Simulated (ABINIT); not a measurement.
InP (F-43m), treated twice.

The database entry behind the starting cell differs from later determinations by our own check (0.1 to 0.3 % short, probably kX units), so it need not match the best structure at ambient conditions.

```xyz
2
Lattice="0.0000 2.9305 2.9305 2.9305 0.0000 2.9305 2.9305 2.9305 0.0000" Properties=species:S:1:pos:R:3 pbc="T T T"
In    0.0000    0.0000    0.0000
P     1.4652    1.4652    1.4652
```

The cell and positions come from the Crystallography Open Database and are kept as given unless a step says otherwise.

The first (ABINIT, G0W0 on PBE, norm-conserving files, 4×4×4 mesh, 42 bands, screening to 106.1 eV, Godby-Needs plasmon pole) moved the gap on the mesh from 0.71 eV to 1.02 eV.

What gap does the second give (ABINIT, evGW on PBE, norm-conserving files, 4×4×4 mesh, 42 bands, screening to 106.1 eV, Godby-Needs plasmon pole, carried to self-consistency)?

1.13 eV, that is +0.11 eV from the first. Updating W too weakens the screening and widens the gap further.

The 4×4×4 mesh is coarse for this cell, which bears on the long-range parts of exchange and screening.

The norm-conserving file of at least one element keeps a d shell over frozen s and p shells of the same row. Exchange with those shells is missing from the self-energy, an error of 0.3 to 0.9 eV in cases checked, whose sign depends on which edge lies on those atoms.

Wall times in the study that this comes from, which may hold more runs than are used here (ABINIT, PBE, InP, 2 atoms, cutoff 31 Ha), all on 4 MPI ranks of Arm Neoverse V2, shared host:

| run | k-mesh | bands | screening cutoff | frequencies | runs | wall time |
| --- | --- | --- | --- | --- | --- | --- |
| SCF | 6×6×6 | – | – | – | 1 | 6.9 s |
| states at fixed density | 4×4×4 | 46 | – | – | 1 | 8.4 s |
| screening | 4×4×4 | 42 | 3.9 Ha | plasmon pole | 1 | 6.1 s |
| G0W0 self-energy | 4×4×4 | 42 | 3.9 Ha | plasmon pole | 1 | 2.7 s |
| screening, one cycle | 4×4×4 | 42 | 3.9 Ha | plasmon pole | 4 | 2.7 to 5.5 s each |
| evGW self-energy, one cycle | 4×4×4 | 42 | 3.9 Ha | plasmon pole | 2 | 35 s each |

Each time is that of one step. Some steps read the files of earlier runs, which need not all be listed here.

[Paths, hosts, dates, memory and timing lines, banners, echoed tables and standing remarks are left out of the program output.]

[Logs are printed without paths, hosts, clocks, repeated set-up lines and the standing remarks that a program may print on its own settings, such as how far it seeks lower states.]

[Runs of the session that timed out or met a known fault of the program may be left out.]

[Hosts, paths, dates, database ids (printed as entryN), source tags and the programs' standing remarks are cut or masked in the printed files.]

[G0W0 gaps are taken among the corrected bands and points alone; a level outside them can change the order at an edge.]

[Where the unnamed code stands beside ABINIT at settings called matched, ABINIT's density can come from a denser mesh and the files from another edition; pairs whose starting gaps differed by over 0.03 eV were left out, so agreement reads better than it is.]
